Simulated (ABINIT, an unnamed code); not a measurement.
# Excitons of LiCl (Fm-3m) on ever denser meshes, part 3 of 4

How far does the k mesh set the exciton binding of LiCl (Fm-3m)?

ABINIT 10.8.3.22 (patched build) and the unnamed code; LDA and many-body steps on it, plane waves. Known limits of the many-body steps: not at the basis limit; coarse k mesh; bindings not settled in the k mesh.

So far. Step 7 (Beyond Tamm-Dancoff): The lowest state lies at 7.690 eV, 1.158 eV under the direct gap. Step 9 (Dielectric constant by perturbation theory): The field response gives a mean ε∞ of 3.04, which the model screening below takes as its input.

The database entry behind the starting cell differs from later determinations by our own check (0.1 to 0.3 % short, probably kX units), so it need not match the best structure at ambient conditions.

**10. Model screening**

This step: ABINIT 10.8.3.22 (patched build); Bethe-Salpeter equation on LDA with a scissors shift, plane waves, norm-conserving pseudopotentials.

Input file run.abi:

```
acell 3*1.0 Angstrom
rprim 
  0.000000000000 2.564770000000 2.564770000000
  2.564770000000 0.000000000000 2.564770000000
  2.564770000000 2.564770000000 -0.000000000000
ntypat 2
znucl 3 17
natom 2
typat 1 2
xred 
  0.000000000000 0.000000000000 0.000000000000
  0.500000000000 0.500000000000 0.500000000000
pp_dirpath "pseudos"
pseudos "Li.upf, Cl.upf"
ecut 33
ngkpt 4 4 4
nshiftk 1
shiftk 0 0 0
kptopt 1
chksymbreak 0
istwfk *1
occopt 1
irdwfk 1
optdriver 99
bs_calctype 1
mbpt_sciss 2.859 eV
bs_loband 3
nband 9
bs_exchange_term 1
bs_coulomb_term 21
bs_coupling 0
bs_algorithm 2
bs_freq_mesh 0 15 0.1 eV
zcut 0.15 eV
ecuteps 4
ecutwfn 16.5
inclvkb 2
mdf_epsinf 3.04
irdden 1
bs_haydock_niter 300
bs_haydock_tol -0.02 0
indata_prefix "in"
outdata_prefix "out"
tmpdata_prefix "tmp"
```

Started as:

```sh
> abinit run.abi > log
```

Numbers of over 12 decimals in the logs are rounded to 6 here.

Log:

```text
.Version 10.8.3.22 of ABINIT. v10.8.2 released Aug 2026.

 Symmetries : space group Fm -3 m (#225); Bravais cF (face-center cubic)
[... echo of the input left out ...]
== DATASET  1 ==================================================================
-   mpi_nproc: 1, omp_nthreads: -1 (-1 if OMP is not activated)

--- !DatasetInfo
iteration_state: {dtset: 1, }
dimensions: {natom: 2, nkpt: 8, mband: 9, nsppol: 1, nspinor: 1, nspden: 1, mpw: 742, }
cutoff_energies: {ecut:  16.5, pawecutdg:  -1.0, }
[...]
0.1000   3.2485   0.0009   2.7025   0.0004   2.9310   0.0006
   0.2000   3.2494   0.0018   2.7029   0.0007   2.9315   0.0012
[...]
0.8000   3.2676   0.0074   2.7104   0.0030   2.9433   0.0048
   0.9000   3.2728   0.0083   2.7125   0.0034   2.9467   0.0054

== END DATASET(S) ==============================================================
================================================================================

 -outvars: echo values of variables after computation  --------
           etotal      0.0000000000E+00
            nband           9
             nkpt           8
          spgroup         225
 [... the other variables as echoed above ...]

 Calculation completed.
```

This step gave:

- direct gap of the transition levels: 8.848 eV
- transitions in the window: 768
- Coulomb term of one mesh cell: 1.039 eV

The ε₂ has structure finer than the step of the table below, so its rows give means over 0.25 eV, whole bins alone (the curve runs from 0 to 15 eV). Peaks (eV: height): BSE 7.800: 7.00, 8.400: 10.8, 9.900: 8.48, 10.400: 6.43, 12.500: 3.73, 14.300: 10.1; no electron-hole interaction 9.900: 6.85, 11.000: 7.76, 11.400: 12.4, 13.400: 7.25, 14.800: 8.03; Kohn-Sham, no shift 7.000: 7.17, 8.100: 7.65, 8.600: 12.9, 10.500: 7.50, 12.000: 7.72.

Mean over the three Cartesian directions of q; broadening 0.15 eV; transition window only. Limits: finite bands, cutoff and mesh; coarse k mesh; exciton not shown settled in the k mesh. The ε₂ by photon energy; means over each step:

```
photon energy (eV)      BSE  no electron-hole interaction  Kohn-Sham, no shift
              0.25  0.00150                        9.1e-4              0.00225
              0.50  0.00297                       0.00187              0.00453
              0.75  0.00448                       0.00280              0.00689
              1.00  0.00601                       0.00380              0.00930
              1.25  0.00762                       0.00480               0.0118
              1.50  0.00930                        0.0058               0.0145
              1.75   0.0111                       0.00682               0.0174
              2.00   0.0130                       0.00793               0.0205
              2.25   0.0150                       0.00906               0.0240
              2.50   0.0172                        0.0103               0.0278
              2.75   0.0196                        0.0116               0.0321
              3.00   0.0222                        0.0129               0.0370
              3.25   0.0251                        0.0144               0.0427
              3.50   0.0284                        0.0160               0.0494
              3.75   0.0322                        0.0178               0.0574
              4.00   0.0365                        0.0196               0.0672
              4.25   0.0415                        0.0217               0.0796
              4.50   0.0473                        0.0240               0.0959
              4.75   0.0544                        0.0265                0.118
              5.00   0.0629                        0.0294                0.151
              5.25   0.0735                        0.0326                0.205
              5.50   0.0870                        0.0363                0.318
              5.75    0.105                        0.0406                0.694
              6.00    0.129                        0.0456                 1.39
              6.25    0.163                        0.0516                 1.25
              6.50    0.214                        0.0587                 2.82
              6.75    0.300                        0.0674                 4.69
              7.00    0.465                        0.0784                 5.93
              7.25    0.872                        0.0925                 2.81
              7.50     2.52                         0.112                 1.45
              7.75     6.01                         0.139                 1.91
              8.00     4.17                         0.181                 5.13
              8.25     7.54                         0.259                 6.52
              8.50     7.55                         0.468                 9.95
              8.75     4.10                          1.17                 8.52
              9.00     1.95                          1.29                 4.86
              9.25     1.22                          1.80                 4.14
              9.50     1.74                          4.23                 3.83
              9.75     5.06                          5.51                 3.83
             10.00     6.25                          4.46                 3.79
             10.25     4.99                          1.70                 4.55
             10.50     4.83                          1.53                 6.77
             10.75     2.37                          3.30                 5.09
             11.00     2.46                          6.67                 3.74
             11.25     2.80                          7.63                 3.87
             11.50     2.26                          10.6                 5.00
             11.75     2.68                          5.89                 6.08
             12.00     2.48                          4.24                 7.07
             12.25     2.44                          4.18                 4.77
             12.50     3.50                          3.51                 2.14
             12.75     3.11                          3.98                 1.08
             13.00     2.18                          3.97                0.633
             13.25     2.29                          6.02                0.438
             13.50     2.89                          6.08                0.357
             13.75     4.49                          4.20                0.329
             14.00     5.73                          3.54                0.195
             14.25     8.30                          4.54                0.133
             14.50     6.96                          5.50                0.106
             14.75     4.07                          7.10               0.0883
```

**11. Empty states on the mesh, 6×6×6 mesh, 19 bands**

This step: DFT, LDA, plane waves, norm-conserving pseudopotentials.

Input file run.abi:

```
acell 3*1.0 Angstrom
rprim 
  0.000000000000 2.564770000000 2.564770000000
  2.564770000000 0.000000000000 2.564770000000
  2.564770000000 2.564770000000 -0.000000000000
ntypat 2
znucl 3 17
natom 2
typat 1 2
xred 
  0.000000000000 0.000000000000 0.000000000000
  0.500000000000 0.500000000000 0.500000000000
pp_dirpath "pseudos"
pseudos "Li.upf, Cl.upf"
ecut 33
ngkpt 6 6 6
nshiftk 1
shiftk 0.11 0.21 0.31
kptopt 3
chksymbreak 0
iscf -2
irdden 1
istwfk *1
nband 19
nbdbuf 4
tolwfr 1e-09
nstep 60
prtvol 0
indata_prefix "in"
outdata_prefix "out"
tmpdata_prefix "tmp"
```

Started as:

```sh
> abinit run.abi > log
```

Log:

```text
.Version 10.8.3.22 of ABINIT. v10.8.2 released Aug 2026.

 Symmetries : space group Fm -3 m (#225); Bravais cF (face-center cubic)
[... echo of the input left out ...]
== DATASET  1 ==================================================================
-   mpi_nproc: 1, omp_nthreads: -1 (-1 if OMP is not activated)

--- !DatasetInfo
iteration_state: {dtset: 1, }
dimensions: {natom: 2, nkpt: 216, mband: 19, nsppol: 1, nspinor: 1, nspden: 1, mpw: 2085, }
cutoff_energies: {ecut:  33.0, pawecutdg:  -1.0, }
[...]
-1.55651   -0.48704    0.00062    0.00231    0.00286    0.22577    0.42357    0.42863
   0.42943    0.48852    0.51110    0.52555    0.54063    0.56168    0.60230    0.97669
   1.07404    1.07579    1.08521
 prteigrs : prtvol=0 or 1, do not print more k-points.

== END DATASET(S) ==============================================================
================================================================================

 -outvars: echo values of variables after computation  --------
            nband          19
             nkpt         216
          spgroup         225
 [... the other variables as echoed above ...]

 Calculation completed.
```

This step gave:

```yaml
gap: 6.066 eV
k_of_the_valence_top: 0.0183, 0.035, 0.0517
k_of_the_conduction_bottom: 0.0183, 0.035, 0.0517
least_direct_gap: 6.066 eV
k_points_computed: 216
lowest_point_of_the_top_converged_band_above_the_valence_top: 16.31 eV
```

On this mesh the gap is 6.066 eV.

**12. Denser, shifted k mesh (6×6×6)**

This step: Bethe-Salpeter equation on LDA with a scissors shift, plane waves, norm-conserving pseudopotentials.

Edit run.abi of step 11 so:

```diff
@@ -20,10 +20,23 @@
 chksymbreak 0
-iscf -2
+istwfk *1
+occopt 1
+irdwfk 1
+optdriver 99
+bs_calctype 1
+mbpt_sciss 2.859 eV
+bs_loband 3
+nband 9
+bs_exchange_term 1
+bs_coulomb_term 21
+bs_coupling 0
+bs_algorithm 2
+bs_freq_mesh 0 15 0.1 eV
+zcut 0.15 eV
+ecuteps 3
+ecutwfn 16.5
+inclvkb 2
+mdf_epsinf 3.04
 irdden 1
-istwfk *1
-nband 19
-nbdbuf 4
-tolwfr 1e-09
-nstep 60
-prtvol 0
+bs_haydock_niter 300
+bs_haydock_tol -0.02 0
 indata_prefix "in"
```

Started as:

```sh
> abinit run.abi > log
```

Log:

```text
.Version 10.8.3.22 of ABINIT. v10.8.2 released Aug 2026.

 Symmetries : space group Fm -3 m (#225); Bravais cF (face-center cubic)
[... echo of the input left out ...]
== DATASET  1 ==================================================================
-   mpi_nproc: 1, omp_nthreads: -1 (-1 if OMP is not activated)

--- !DatasetInfo
iteration_state: {dtset: 1, }
dimensions: {natom: 2, nkpt: 216, mband: 9, nsppol: 1, nspinor: 1, nspden: 1, mpw: 742, }
cutoff_energies: {ecut:  16.5, pawecutdg:  -1.0, }
[...]
0.1000   3.1319   0.0008   2.6249   0.0003   2.9091   0.0006
   0.2000   3.1327   0.0016   2.6253   0.0007   2.9097   0.0012
[...]
0.8000   3.1488   0.0065   2.6321   0.0027   2.9214   0.0047
   0.9000   3.1534   0.0074   2.6340   0.0031   2.9248   0.0053

== END DATASET(S) ==============================================================
================================================================================

 -outvars: echo values of variables after computation  --------
           etotal      0.0000000000E+00
            nband           9
             nkpt         216
          spgroup         225
 [... the other variables as echoed above ...]

 Calculation completed.
```

This step gave:

```
direct gap of the transition levels : 8.925 eV
transitions in the window           : 2592
Coulomb term of one mesh cell       : 0.6927 eV
```

**13. Empty states on the mesh, 8×8×8 mesh, 19 bands**

This step: DFT, LDA, plane waves, norm-conserving pseudopotentials.

Input file run.abi:

```
acell 3*1.0 Angstrom
rprim 
  0.000000000000 2.564770000000 2.564770000000
  2.564770000000 0.000000000000 2.564770000000
  2.564770000000 2.564770000000 -0.000000000000
ntypat 2
znucl 3 17
natom 2
typat 1 2
xred 
  0.000000000000 0.000000000000 0.000000000000
  0.500000000000 0.500000000000 0.500000000000
pp_dirpath "pseudos"
pseudos "Li.upf, Cl.upf"
ecut 33
ngkpt 8 8 8
nshiftk 1
shiftk 0.11 0.21 0.31
kptopt 3
chksymbreak 0
iscf -2
irdden 1
istwfk *1
nband 19
nbdbuf 4
tolwfr 1e-09
nstep 60
prtvol 0
indata_prefix "in"
outdata_prefix "out"
tmpdata_prefix "tmp"
```

Started as:

```sh
> abinit run.abi > log
```

Log:

```text
.Version 10.8.3.22 of ABINIT. v10.8.2 released Aug 2026.

 Symmetries : space group Fm -3 m (#225); Bravais cF (face-center cubic)
[... echo of the input left out ...]
== DATASET  1 ==================================================================
-   mpi_nproc: 1, omp_nthreads: -1 (-1 if OMP is not activated)

--- !DatasetInfo
iteration_state: {dtset: 1, }
dimensions: {natom: 2, nkpt: 512, mband: 19, nsppol: 1, nspinor: 1, nspden: 1, mpw: 2087, }
cutoff_energies: {ecut:  33.0, pawecutdg:  -1.0, }
[...]
-1.55651   -0.48720    0.00166    0.00262    0.00293    0.22462    0.42572    0.42866
   0.42909    0.49699    0.51369    0.52416    0.53609    0.55194    0.59933    0.97759
   1.07929    1.08028    1.08582
 prteigrs : prtvol=0 or 1, do not print more k-points.

== END DATASET(S) ==============================================================
================================================================================

 -outvars: echo values of variables after computation  --------
            nband          19
             nkpt         512
          spgroup         225
 [... the other variables as echoed above ...]

 Calculation completed.
```

Numbers from this step:

```
gap                                                           : 6.032 eV
k of the valence top                                          : -0.1112, -0.0987, -0.2112
k of the conduction bottom                                    : 0.0138, 0.0263, 0.0388
least direct gap                                              : 6.032 eV
k points computed                                             : 512
lowest point of the top converged band, above the valence top : 16.23 eV
```

On this mesh the gap is 6.032 eV.

**14. Denser, shifted k mesh (8×8×8)**

This step: Bethe-Salpeter equation on LDA with a scissors shift, plane waves, norm-conserving pseudopotentials.

Edit run.abi of step 13 so:

```diff
@@ -20,10 +20,23 @@
 chksymbreak 0
-iscf -2
+istwfk *1
+occopt 1
+irdwfk 1
+optdriver 99
+bs_calctype 1
+mbpt_sciss 2.859 eV
+bs_loband 3
+nband 9
+bs_exchange_term 1
+bs_coulomb_term 21
+bs_coupling 0
+bs_algorithm 2
+bs_freq_mesh 0 15 0.1 eV
+zcut 0.15 eV
+ecuteps 3
+ecutwfn 16.5
+inclvkb 2
+mdf_epsinf 3.04
 irdden 1
-istwfk *1
-nband 19
-nbdbuf 4
-tolwfr 1e-09
-nstep 60
-prtvol 0
+bs_haydock_niter 300
+bs_haydock_tol -0.02 0
 indata_prefix "in"
```

Started as:

```sh
> abinit run.abi > log
```

Log:

```text
.Version 10.8.3.22 of ABINIT. v10.8.2 released Aug 2026.

 Symmetries : space group Fm -3 m (#225); Bravais cF (face-center cubic)
[... echo of the input left out ...]
== DATASET  1 ==================================================================
-   mpi_nproc: 1, omp_nthreads: -1 (-1 if OMP is not activated)

--- !DatasetInfo
iteration_state: {dtset: 1, }
dimensions: {natom: 2, nkpt: 512, mband: 9, nsppol: 1, nspinor: 1, nspden: 1, mpw: 748, }
cutoff_energies: {ecut:  16.5, pawecutdg:  -1.0, }
[...]
0.1000   3.1273   0.0008   2.6220   0.0003   2.9050   0.0006
   0.2000   3.1281   0.0016   2.6223   0.0007   2.9055   0.0012
[...]
0.8000   3.1441   0.0065   2.6291   0.0027   2.9172   0.0047
   0.9000   3.1487   0.0073   2.6310   0.0031   2.9205   0.0053

== END DATASET(S) ==============================================================
================================================================================

 -outvars: echo values of variables after computation  --------
           etotal      0.0000000000E+00
            nband           9
             nkpt         512
          spgroup         225
 [... the other variables as echoed above ...]

 Calculation completed.
```

Numbers from this step:

```
direct gap of the transition levels : 8.892 eV
transitions in the window           : 6144
Coulomb term of one mesh cell       : 0.5195 eV
```

The ε₂ has structure finer than the step of the table below, so its rows give means over 0.5 eV, whole bins alone (the curve runs from 0 to 15 eV). Peaks (eV: height): BSE 8.20: 11.7, 10.40: 4.42, 11.60: 6.36; no electron-hole interaction 10.40: 4.83, 11.70: 6.06, 12.50: 7.60; Kohn-Sham, no shift 7.50: 4.83, 8.80: 6.08, 9.70: 7.60.

Mean over the three Cartesian directions of q; broadening 0.15 eV; transition window only. Limits: finite bands, cutoff and mesh; exciton not shown settled in the k mesh. ε₂ against photon energy; means over each step:

```
photon energy (eV)      BSE  no electron-hole interaction  Kohn-Sham, no shift
               0.5  0.00291                       0.00170              0.00401
               1.0  0.00594                       0.00343              0.00818
               1.5  0.00917                       0.00525               0.0127
               2.0   0.0128                       0.00720               0.0179
               2.5   0.0169                       0.00932               0.0240
               3.0   0.0217                        0.0117               0.0315
               3.5   0.0277                        0.0144               0.0413
               4.0   0.0353                        0.0175               0.0547
               4.5   0.0454                        0.0213               0.0745
               5.0   0.0594                        0.0259                0.107
               5.5   0.0803                        0.0317                0.177
               6.0    0.114                        0.0391                0.444
               6.5    0.176                        0.0492                 1.42
               7.0    0.315                        0.0636                 3.17
               7.5    0.812                        0.0857                 4.46
               8.0     5.66                         0.125                 4.24
               8.5     8.48                         0.223                 5.38
               9.0     4.51                         0.601                 5.60
               9.5     2.93                          1.93                 6.53
              10.0     2.86                          3.63                 6.72
              10.5     4.08                          4.35                 6.20
              11.0     2.94                          4.60                 4.58
              11.5     5.21                          5.63                 4.55
              12.0     4.36                          5.44                 3.26
              12.5     4.43                          7.04                 2.00
              13.0     3.52                          6.57                 1.21
              13.5     3.74                          5.63                0.655
              14.0     2.80                          4.69                0.361
              14.5     1.96                          4.20                0.193
```

(Part 3 of 4 ends here.)

[Paths, hosts, dates, memory and timing lines, banners, echoed tables and standing remarks are left out of the program output.]

[Logs are printed without paths, hosts, clocks, repeated set-up lines and the standing remarks that a program may print on its own settings, such as how far it seeks lower states.]

[Runs of the session that timed out or met a known fault of the program may be left out.]

[Hosts, paths, dates, database ids (printed as entryN), source tags and the programs' standing remarks are cut or masked in the printed files.]

[G0W0 gaps are taken among the corrected bands and points alone; a level outside them can change the order at an edge.]

[Where the unnamed code stands beside ABINIT at settings called matched, ABINIT's density can come from a denser mesh and the files from another edition; pairs whose starting gaps differed by over 0.03 eV were left out, so agreement reads better than it is.]
